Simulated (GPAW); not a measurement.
# Angle-resolved view of the (001) face of hcp Be (8-atom slab), part 3 of 3

How far below the vacuum do the levels of the (001) face of hcp Be (8-atom slab) lie, and where along the normal do they sit?

GPAW 26.7.0; DFT, PBEsol, PAW datasets of GPAW, plane waves, scalar-relativistic.

So far: The starting structure; The crystal that the slab is cut from; Relaxing the atoms.

### Step 4. Bands by layer

The main run: bands along the zone's path, each state's share in the top and middle regions, the DOS and the planar potential.

Input file run.py:

```python
import json
import numpy as np
from ase import Atoms
from ase.parallel import paropen
from gpaw import GPAW, PW, FermiDirac, Mixer, MixerDif, setup_paths

setup_paths.insert(0, '.')
atoms = Atoms(['Be', 'Be', 'Be', 'Be', 'Be', 'Be', 'Be', 'Be'],
              cell=[[2.2853, 0.0, 0.0], [-1.14265, 1.979128, 0.0], [0.0, 0.0, 26.5447]],
              scaled_positions=[[0.333333, 0.666667, 0.736661], [0.666667, 0.333333, 0.668367], [0.333333, 0.666667, 0.6012], [0.666667, 0.333333, 0.533756], [0.333333, 0.666667, 0.466244], [0.666667, 0.333333, 0.3988], [0.333333, 0.666667, 0.331633], [0.666667, 0.333333, 0.263339]],
              pbc=(True, True, True))
params = dict(mode=PW(420),
              xc='PBEsol',
              kpts={'size': (18, 18, 1), 'gamma': True},
              occupations=FermiDirac(0.05),
              nbands=-8,
              maxiter=200,
              txt='gs.txt',
              mixer=Mixer(0.05, 8, 80))
atoms.calc = calc = GPAW(**params)
atoms.get_potential_energy()
ef = calc.get_fermi_level()
nk, ns = len(calc.get_ibz_k_points()), calc.get_number_of_spins()
out = dict(free=atoms.get_potential_energy(force_consistent=True), ef=ef, nel=calc.get_number_of_electrons(), cell=atoms.cell[:], frac=atoms.get_scaled_positions(wrap=False),
           eig=[[calc.get_eigenvalues(k, s) for k in range(nk)] for s in range(ns)], forces=atoms.get_forces(apply_constraint=False))
out['v'] = calc.get_electrostatic_potential().mean(axis=(0, 1))
out['site_potential'] = calc.get_atomic_electrostatic_potentials()
dos = calc.dos(shift_fermi_level=False)
e = ef + np.arange(-30, 12, 0.05)
out['e'], out['dos'] = e - ef, dos.raw_dos(e, width=0.15)
kpts = [[0.333333, 0.333333, 0.0], [0.316667, 0.316667, 0.0], [0.3, 0.3, 0.0], [0.283333, 0.283333, 0.0], ..., [0.35, 0.3, 0.0]]  # list cut here
bands = calc.fixed_density(kpts=kpts, symmetry='off', txt='bands.txt', convergence={'bands': -2})
out['band_e'] = [[bands.get_eigenvalues(k, s) for k in range(len(kpts))] for s in range(ns)]
bands.write('bands.gpw', mode='all')
with paropen('out.json', 'w') as f:
    json.dump(out, f, default=lambda a: a.tolist())
```

Run with:

```bash
$ gpaw-setup -f PBEsol Be > setup.log
$ OMP_NUM_THREADS=1 mpirun -n 4 gpaw python run.py > run.log
```

Numbers of over 12 decimals in the logs are rounded to 6 here.

The log of the run:

```text
__  _  _
 | _ |_)|_||  |
 |__||  | ||/\| - 26.7.0

units:  Angstrom and eV
cores:  4
OpenMP: True

Versions:

Paths:

Git-hashes:

OMP_NUM_THREADS: 1

Environment variables:
  GPAW_CPUPY:          False
  GPAW_DEBUG:          False
  GPAW_MPI_BACKEND:    cgpaw
  GPAW_MPI_OPTIONS:    None
  GPAW_NO_C_EXTENSION: False
  GPAW_NO_GPU_MPI:     False
  GPAW_TRACE:          False
  GPAW_USE_GPUS:       False

Input parameters:
  mode=PW(ecut=420.0),
  kpts=MonkhorstPack(size=(18, 18, 1), gamma=True),
  maxiter=200,
  mixer=Pulay(name='pulay', nmaxold=8, beta=0.05, weight=80, sigma=0.015, g_ss=None),
  nbands=-8,
  occupations=Occupations(name='fermi-dirac', width=0.05, fixmagmom=False),
  xc=XC(name='PBEsol')

Diagonalizing LCAO Hamiltonian
Converting LCAO to pw mode

        Be

          Be

        Be

          Be
        Be

          Be

        Be

          Be

Atoms  # Å, Bohr magnetons
|   | symbol |         x |        y |         z |    initial magnetic moments |
|---|--------|-----------|----------|-----------|-----------------------------|
| 0 |     Be | -0.000001 | 1.319419 | 19.554445 | ( 0.0000,  0.0000,  0.0000) |
| 1 |     Be |  1.142651 | 0.659709 | 17.741602 | ( 0.0000,  0.0000,  0.0000) |
| 2 |     Be | -0.000001 | 1.319419 | 15.958674 | ( 0.0000,  0.0000,  0.0000) |
| 3 |     Be |  1.142651 | 0.659709 | 14.168393 | ( 0.0000,  0.0000,  0.0000) |
| 4 |     Be | -0.000001 | 1.319419 | 12.376307 | ( 0.0000,  0.0000,  0.0000) |
| 5 |     Be |  1.142651 | 0.659709 | 10.586026 | ( 0.0000,  0.0000,  0.0000) |
| 6 |     Be | -0.000001 | 1.319419 |  8.803098 | ( 0.0000,  0.0000,  0.0000) |
| 7 |     Be |  1.142651 | 0.659709 |  6.990255 | ( 0.0000,  0.0000,  0.0000) |

Unit cell  # Å
| periodic |         x |        y |         z |   lengths |     angles |
|----------|-----------|----------|-----------|-----------|------------|
|      yes |  2.285300 | 0.000000 |  0.000000 |  2.285300 |  90.000000 |
|      yes | -1.142650 | 1.979128 |  0.000000 |  2.285300 |  90.000000 |
|      yes |  0.000000 | 0.000000 | 26.544700 | 26.544700 | 119.999998 |

Number of symmetries: 2
Symmetry operations  # r_c * U_cc + t_c -> r_c
|   | kind |            matrix            |
|---|------|------------------------------|
| 0 |  E   |  1, 0, 0,  0, 1, 0,  0, 0, 1 |
| 1 |  i   | -1, 0, 0,  0,-1, 0,  0, 0,-1 |

BZ-sampling:
  Number of BZ points: 324
  Number of IBZ points: 164

  Monkhorst-Pack size: [18, 18, 1]
  Monkhorst-Pack shift: [0.027778, 0.027778, 0.0]

K-points  # in reciprocal-cell coordinates
|     |                                coordinates |     weight |
|-----|--------------------------------------------|------------|
|   0 | ( -0.00000000,  -0.00000000,   0.00000000) | 0.00308642 |
|   1 | ( -0.00000000,   0.05555556,   0.00000000) | 0.00617284 |
|   2 | ( -0.00000000,   0.11111111,   0.00000000) | 0.00617284 |
|   3 | ( -0.00000000,   0.16666667,   0.00000000) | 0.00617284 |
|   4 | ( -0.00000000,   0.22222222,   0.00000000) | 0.00617284 |
|   5 | ( -0.00000000,   0.27777778,   0.00000000) | 0.00617284 |
|   6 | ( -0.00000000,   0.33333333,   0.00000000) | 0.00617284 |
|   7 | ( -0.00000000,   0.38888889,   0.00000000) | 0.00617284 |
|   8 | ( -0.00000000,   0.44444444,   0.00000000) | 0.00617284 |
|   9 | ( -0.00000000,   0.50000000,   0.00000000) | 0.00308642 |
| ... |                                            |            |
| 163 | (  0.50000000,   0.50000000,   0.00000000) | 0.00308642 |

Plane wave coefficients: 2384
Cutoff: 420.0 eV

Spin-components: 1 (collinear spins)
Bands:           16
Projectors:      40
Spin-degeneracy: 2
Datatype:        complex128

  Storage: CPU
  Wave functions: 97_948_672 bytes (24_487_168 per core)
  Projectors: 134_679_424 bytes (33_669_856 per core)

Parallelization:
  kpt:    4
  domain: 1
  band:   1

Density:
  Valence electrons: 16.0
  Components: 1
  Grid points: [ 12  12 126]
  Charge: 0.0  # |e|

Potential:
  Grid points: [ 12  12 126]

species:
  Be:
    name:    Beryllium
    Z:       4.0
    valence: 2
    core:    2
    charge:  0.0  # [|e|]
    compensation charges:
      type: gauss
      rc: 0.25  # [Å]
      lmax: 2
    cutoffs:
      filter: 1.42  # [Å]
      core: 1.77  # [Å]
    projectors
    | kind |    occ | energy [eV] | rcut [Å] |
    |------|--------|-------------|----------|
    |   2s |  2.000 |      -5.543 |    0.794 |
    |   2p |  0.000 |      -1.968 |    0.794 |
    |    s |        |      21.668 |    0.794 |
    |    p |        |      25.243 |    0.794 |
    |    d |        |       0.000 |    0.794 |

    Using partial waves for Be as LCAO basis

Reference energy: -3164.212292  # eV

eigensolver:
  PPCG
  Converge bands: occupied
  niter=2

density mixing:
  Pulay-Mixer
  Linear mixing parameters: 0.05
  Old densities: 8
  Fourier metric: weight=80, sigma=0.015

occupation numbers:
  Fermi-Dirac:
    width: 0.0500  # eV

poisson solver:
  ecut: 3360.0  # eV

xc functional:
  name: PBEsol with 2 nearest neighbor stencil

Initialization done in: 2.830 s

convergence criteria:
- Maximum [total energy] change in last 3 cyles: 0.0005 eV / valence electron
- Maximum integral of absolute [dens]ity change: 0.0001 electrons / valence electron
- Maximum integral of absolute [eigenst]ate change: 4e-08 eV^2 / valence electron
maximum number of iterations: 200

SCF iterations
|iter     |     time |      energy | eigst |  dens |
|---------|----------|-------------|-------|-------|
|iter:   1|       0s |  -30.951137 | +0.19 |       |
|iter:   2|       1s |  -30.823011 | -1.35 | -1.11 |
|iter:   3|       3s |  -30.734114 | -3.00 | -1.16 |
|iter:   4|       5s |  -30.656290 | -2.71 | -1.22 |
|iter:   5|       7s |  -30.657019 | -2.91 | -1.35 |
|iter:   6|       9s |  -30.668751 | -3.60 | -1.57 |
|iter:   7|      11s |  -30.680265 | -3.27 | -1.70 |
|iter:   8|      12s |  -30.680352 | -4.33 | -2.15 |
|iter:   9|      14s |  -30.682692c| -4.44 | -2.13 |
|iter:  10|      16s |  -30.682837c| -6.05 | -2.73 |
|iter:  11|      18s |  -30.682681c| -5.10 | -2.67 |
|iter:  12|      20s |  -30.682686c| -7.01 | -3.51 |
|iter:  13|      21s |  -30.682693c| -7.46c| -3.57 |
|iter:  14|      23s |  -30.682693c| -8.06c| -4.08c|

Converged in 14 steps
SCF loop duration: 25.143 s (1.796 s/step)
Energy contributions relative to reference atoms: (reference = -3164.212292)

Energy contributions:
  Kinetic:          19.899308
  Coulomb:          -8.237362
  Zero:              0.006241
  External:          0.000000
  Xc:              -42.344058
  Entropy:          -0.013644
  Spinorbit:         0.000000
  ----------------------------
  Free energy:     -30.689515
  Extrapolated:    -30.682693

dipole moment: (0.000012, 0.000021, 0.000280)  # |e|*Ang

Fermi level: 1.216
Eigenvalues  # (at kpt = [-0.000, -0.000, 0.000])
| band index |      eig [eV] | occ [0-2] |
|------------|---------------|-----------|
|          0 |        -9.580 |     2.000 |
|          1 |        -9.023 |     2.000 |
|          2 |        -8.327 |     2.000 |
|          3 |        -7.460 |     2.000 |
|          4 |        -6.394 |     2.000 |
|          5 |        -5.133 |     2.000 |
|          6 |        -3.813 |     2.000 |
|          7 |        -1.381 |     2.000 |
|          8 |        -1.184 |     2.000 |
|          9 |         3.612 |     0.000 |
|         10 |         5.255 |     0.000 |
|         11 |         6.177 |     0.000 |
|         12 |         6.453 |     0.000 |
|         13 |         7.804 |     0.000 |
|         14 |         8.110 |     0.000 |
|         15 |        10.124 |     0.000 |

No gap
No difference between direct/indirect transitions

Forces  # eV/Ang
|        x |        y |        z |
|----------|----------|----------|
|  0.00000 | -0.00000 |  0.00648 |  # Be   0
| -0.00001 |  0.00000 |  0.01300 |  # Be   1
|  0.00001 | -0.00000 | -0.02600 |  # Be   2
| -0.00001 |  0.00000 | -0.01547 |  # Be   3
|  0.00001 | -0.00000 |  0.01547 |  # Be   4
| -0.00001 |  0.00000 |  0.02600 |  # Be   5
|  0.00001 | -0.00000 | -0.01300 |  # Be   6
| -0.00000 |  0.00000 | -0.00648 |  # Be   7

Force computation time: 0.315  # s

timing:  # [seconds]
  Total:  37.214  # ━━━━━━━━━━━━━━━━━━━━━━━━━━━━━━━━━━━━━━━━━━━━━━━━━━━━━━━━━
  Init:    2.441  # ━━━╸
  SCF:    25.143  # ━━━━━━━━━━━━━━━━━━━━━━━━━━━━━━━━━━━━━━╸
  Forces:  0.315  # ╸

Max RSS: 264.699  # MiB
```

Run time: 39 s. Hardware: 4 MPI ranks of Intel Xeon Platinum 8488C (Sapphire Rapids), shared host; 2.6 min of CPU time.

This step gave:

```
work function, upper face : 5.428 eV
work function, lower face : 5.428 eV
DOS at the Fermi level    : 1.605 states/eV/cell
```

A(k,E), total over k along the path and E. Zero: Fermi level.

Ten even steps from '_' (0.0 eV⁻¹) to '@' (6.6 eV⁻¹), each cell a mean:
```
__..::....__________....::::..____________::==--------::::__
::::::__________________________________......::::::--==::::
....::____..____________________________..____________::--..
++----::::..__________________________..________________--==
--**==____....________________________..________________..--
--==__..____::..____________________..::::______________====
@@==....____..::__________________..::____..__________--::##
##::..__..____::..______________..::______--________--::--%%
--::....__..____--..__________..--______....--..::==::::**--
::::::..__..______--::______::--..____..__..::==--..::**--::
..::__....__..______::======--..______..__::::....==**--::..
__::::..__..__..________..__________..__....--++**++--::..__
__..::..__..__..__________________..__......::------::::____
____::....__..__..______________..____......::::::::::______
____..::......____..__________....__..__....::::::::________
____..::::..__..____::..__..::..__..__....::::::..__________
______........__..____......____..__......::..______________
______::::......__..__________....__........________________
________::......____::::....::..__..__....::________________
________..::....::______..______..__....::..________________
__________......__....________::__....::::__________________
__________::......__..::::::..__......::____________________
```
Columns: k along the path (Å⁻¹) from 0 to 4.34; rows upwards: E (eV) from -7.7 to 2.44.

A(k,E), top over k along the path and E. Zero: Fermi level.

Values in eV⁻¹, 12 rows by 16 columns, each cell a mean:
```
0.35 0.32 0.15 0.01 0.02 0.07 0.15 0.12 0.03 0.02 0.08 0.25 0.26 0.26 0.39 0.47
0.70 0.29 0.25 0.11 0.01 0.01 0.01 0.01 0.01 0.01 0.18 0.04 0.02 0.03 0.09 0.73
0.91 0.50 0.21 0.31 0.02 0.01 0.01 0.01 0.01 0.11 0.31 0.03 0.02 0.02 0.04 0.54
0.86 0.23 0.16 0.40 0.19 0.01 0.01 0.01 0.03 0.48 0.21 0.15 0.03 0.04 0.59 1.06
0.39 0.24 0.18 0.07 0.63 0.14 0.03 0.04 0.50 0.30 0.13 0.55 0.61 0.88 0.66 0.58
0.25 0.29 0.19 0.15 0.12 0.78 0.76 0.83 0.42 0.05 0.17 0.24 0.51 0.42 0.61 0.19
0.09 0.36 0.22 0.17 0.07 0.06 0.20 0.11 0.03 0.15 0.20 0.25 0.57 0.60 0.32 0.04
0.01 0.32 0.27 0.18 0.16 0.04 0.02 0.02 0.13 0.15 0.22 0.33 0.43 0.29 0.07 0.01
0.01 0.16 0.28 0.21 0.17 0.18 0.18 0.19 0.13 0.22 0.25 0.34 0.13 0.05 0.01 0.01
0.00 0.05 0.32 0.25 0.20 0.18 0.06 0.10 0.26 0.20 0.29 0.28 0.02 0.01 0.01 0.00
0.00 0.01 0.27 0.31 0.23 0.16 0.29 0.24 0.17 0.26 0.33 0.09 0.01 0.00 0.00 0.00
0.00 0.00 0.07 0.33 0.24 0.26 0.26 0.27 0.22 0.31 0.27 0.02 0.00 0.00 0.00 0.00
```
Columns: k along the path (Å⁻¹) from 0 to 4.34; rows upwards: E (eV) from -7.7 to 2.44.

A(k,E), middle over k along the path and E. Zero: Fermi level.

Ten even steps from '0' (0.00 eV⁻¹) to '9' (3.63 eV⁻¹), each cell a mean:
```
001200000012221000000354443100
111000000000000000001112223411
002000000000000000000000000320
012110000000000000000000000030
122000000000000000000000000011
130000000000000000011000000012
641000000000000000000000000004
821010000000000000000100000029
220001000000000000001000000153
211001000000000000010000001532
110100100000000000000121035321
011000000000000000100025542220
021100010000000001000112222200
001010001000000010000111223000
001100000100000110000112331000
002110000021012100000123200000
000101000001210000001120000000
000211000000000000001100000000
000121100011001001011200000000
000011101000000010102100000000
000011010100000101012000000000
000002001001111010021000000000
```
Columns: k along the path (Å⁻¹) from 0 to 4.34; rows upwards: E (eV) from -7.7 to 2.44.

Peaks of A(k,E) at the labelled points: for each region the eleven nearest the zero at most, each over 6 % of that point's highest, and the highest may be left out; weight and spread sum the levels within three half widths or 0.3 eV, so near peaks share levels. Peaks of the spectral function, the first 40 of 57 rows:

```csv
point,weight on,E (eV),A (1/eV),weight near the peak,rms spread of levels (eV)
K,total,-2,3.388,1,0
K,total,-1.34,3.902,1,0
K,total,-0.88,9.605,4,0.068
K,total,-0.78,9.849,5,0.149
K,total,-0.46,10.18,3,0.021
K,total,0.58,3.974,3,0.144
K,total,0.86,6.782,3,0.144
K,total,1.84,3.324,1,0
K,top,-2,0.254,0.067,0
K,top,-1.34,0.82,0.234,0
K,top,-0.46,3.844,1.229,0.02
K,top,0.58,1.287,1.29,0.127
K,top,0.86,3.284,1.29,0.127
K,top,1.84,0.867,0.256,0
K,middle,-2,2.446,0.74,0
K,middle,-1.34,1.477,0.313,0
K,middle,-0.9,7.612,3.04,0.065
K,middle,0.56,1.255,0.373,0
K,middle,1.84,0.995,0.304,0
Γ,total,-7.6,3.181,1,0
Γ,total,-6.34,3.198,1,0
Γ,total,-5.02,3.193,1,0
Γ,total,-2.58,3.857,2,0.098
Γ,total,-2.4,3.846,2,0.098
Γ,total,2.4,3.183,1,0
Γ,top,-7.6,0.846,0.266,0
Γ,top,-6.34,0.892,0.279,0
Γ,top,-5.02,0.589,0.183,0
Γ,top,-2.58,1.708,0.878,0.098
Γ,top,-2.42,1.669,0.878,0.098
Γ,top,2.4,0.566,0.178,0
Γ,middle,-7.6,1.016,0.319,0
Γ,middle,-6.34,0.87,0.27,0
Γ,middle,-5.02,1.853,0.584,0
Γ,middle,-2.58,0.21,0.121,0.096
Γ,middle,-2.4,0.268,0.121,0.096
Γ,middle,2.4,1.824,0.574,0
M,total,-4.56,3.397,1,0
M,total,-4.08,3.504,1,0
M,total,-3.56,3.587,1,0
```

The planar mean, electrostatic potential oscillates, so the rows of the table below give means over windows of 1.79 Å about each position, cut where the curve ends. Its maxima inside the range that stand out by 2 % of the span (Å: eV): 7.9: -0.927, 9.7: -1.44, 11.5: -1.60, 13.3: -1.64, 15.1: -1.60, 16.9: -1.44, 18.6: -0.927. Its minima: 7.0: -13.3, 8.8: -13.7, 10.6: -14.0, 12.3: -14.1, 14.2: -14.1, 15.9: -14.0, 17.7: -13.7, 19.6: -13.3.

From the Fermi level. Table of planar mean, electrostatic potential by z; means over each step:

z (Å), planar mean, electrostatic potential (eV) and a bar from the least value:
```
     0.90        5.4 ##############################
     2.69        5.4 ##############################
     4.47        5.3 ##############################
     6.27       -2.6 ###########
     8.05       -6.3 ##
     9.84       -6.9 
    11.63       -7.0 
    13.43       -7.1 
    15.21       -7.0 
    17.00       -6.8 #
    18.79       -6.2 ##
    20.59        0.4 ##################
    22.38        5.4 ##############################
    24.16        5.4 ##############################
    25.96        5.4 ##############################
```

The DOS has structure finer than the step of the table below, so its rows give means over 0.5 eV, whole bins alone (the curve runs from -12.1 to 4.05 eV). Peaks (eV: height): -5.35: 2.22, -4.25: 2.72, -3.05: 2.49, -2.45: 2.77, -1.55: 2.57, -1.05: 2.63, 2.85: 3.18.

The DOS by E, zero at the Fermi level; means over each step:

```csv
E (eV),DOS (states/eV/cell)
-11.5,0
-11.0,0.0372
-10.5,0.257
-10.0,0.474
-9.5,0.639
-9.0,0.810
-8.5,1.03
-8.0,0.936
-7.5,1.21
-7.0,1.36
-6.5,1.31
-6.0,1.60
-5.5,1.55
-5.0,1.77
-4.5,1.91
-4.0,1.97
-3.5,1.76
-3.0,1.99
-2.5,2.22
-2.0,2.07
-1.5,2.30
-1.0,2.25
-0.5,1.54
0.0,1.41
0.5,1.20
1.0,0.560
1.5,0.810
2.0,1.91
2.5,2.66
3.0,2.95
3.5,2.27
```

Electrostatic potential energy averaged over the atom's compensation charge by atom:

```csv
atom,electrostatic potential energy averaged over the atom's compensation charge (eV)
Be1,-59.1
Be2,-59.1
Be3,-59.4
Be4,-59.6
Be5,-59.6
Be6,-59.4
Be7,-59.1
Be8,-59.1
```

States with weight above 0.08 nearest the zero at K of the zone, within the window kept, -7.9 to 2.5 eV (levels that the program groups as degenerate share a row):

```csv
E (eV),"weight, total","weight, top","weight, middle"
-2.01,1.00,0.07,0.74
-1.34,1.00,0.23,0.31
-0.90,2.00,0.01,1.96
-0.77,2.00,0.12,1.08
-0.49,1.00,0.34,0.27
-0.45,2.00,0.89,0.01
0.56,1.00,0.29,0.37
0.87,2.00,1.00,0.00
1.84,1.00,0.26,0.30
```

States with weight above 0.08 nearest the zero at Γ of the zone, within the window kept, -7.9 to 2.5 eV (levels that the program groups as degenerate share a row):

```csv
E (eV),"weight, total","weight, top","weight, middle"
-7.61,1.00,0.27,0.32
-6.35,1.00,0.28,0.27
-5.03,1.00,0.18,0.58
-2.60,1.00,0.45,0.05
-2.40,1.00,0.43,0.07
2.40,1.00,0.18,0.57
```

States with weight above 0.08 nearest the zero at M of the zone, within the window kept, -7.9 to 2.5 eV (levels that the program groups as degenerate share a row):

```csv
E (eV),"weight, total","weight, top","weight, middle"
-4.56,1.00,0.05,0.78
-4.09,1.00,0.18,0.40
-3.57,1.00,0.27,0.36
-3.11,1.00,0.20,0.57
-2.85,1.00,0.13,0.56
-2.82,1.00,0.20,0.38
-1.79,2.00,0.97,0.01
2.07,1.00,0.10,0.70
2.09,1.00,0.12,0.62
```

The largest force component on a free atom is 0.026 eV/Å, so the atoms are at rest for these settings too.

### Step 5. What came out

* work function: 5.43 eV
* states held at the top: -0.45 eV at K (45 % on each face); 0.87 eV at K (50 % on each face); -1.79 eV at M (49 % on each face); -2.60 eV at Γ (45 % on each face)

In words: The Fermi level of the (001) face of hcp Be (8-atom slab) lies 5.43 eV below the vacuum. 4 levels of weight over 0.3 between −3.0 and 2.5 eV at the labelled points keep to the outer layers (over 36 % in the top region, under 6 % in the middle), as surface states do (in so thin a slab a quantum-well level with a node in the middle can look the same); of these the nearest to the zero is at -0.45 eV (K). Runs of this task that aren't shown: a run on the same cell and settings as one shown (GPAW). Small or evenly spaced maxima in the DOS and spectra can be ripples of the k-mesh or the slab's few quantum-well levels. The slab's own atoms span 12.6 Å, so bulk bands appear as a few quantum-well levels, and states of the two faces can mix.

[Logs are printed without paths, hosts, clocks, repeated set-up lines and the standing remarks that a program may print on its own settings, such as how far it seeks lower states.]

[Hosts, paths, dates, database ids (printed as entryN), source tags and the programs' standing remarks are cut or masked in the printed files.]

[Maps of the electrostatic potential energy from the unnamed code leave out the sawtooth potential of an applied field or a dipole correction, so their vacuum need not be flat; work functions include it.]
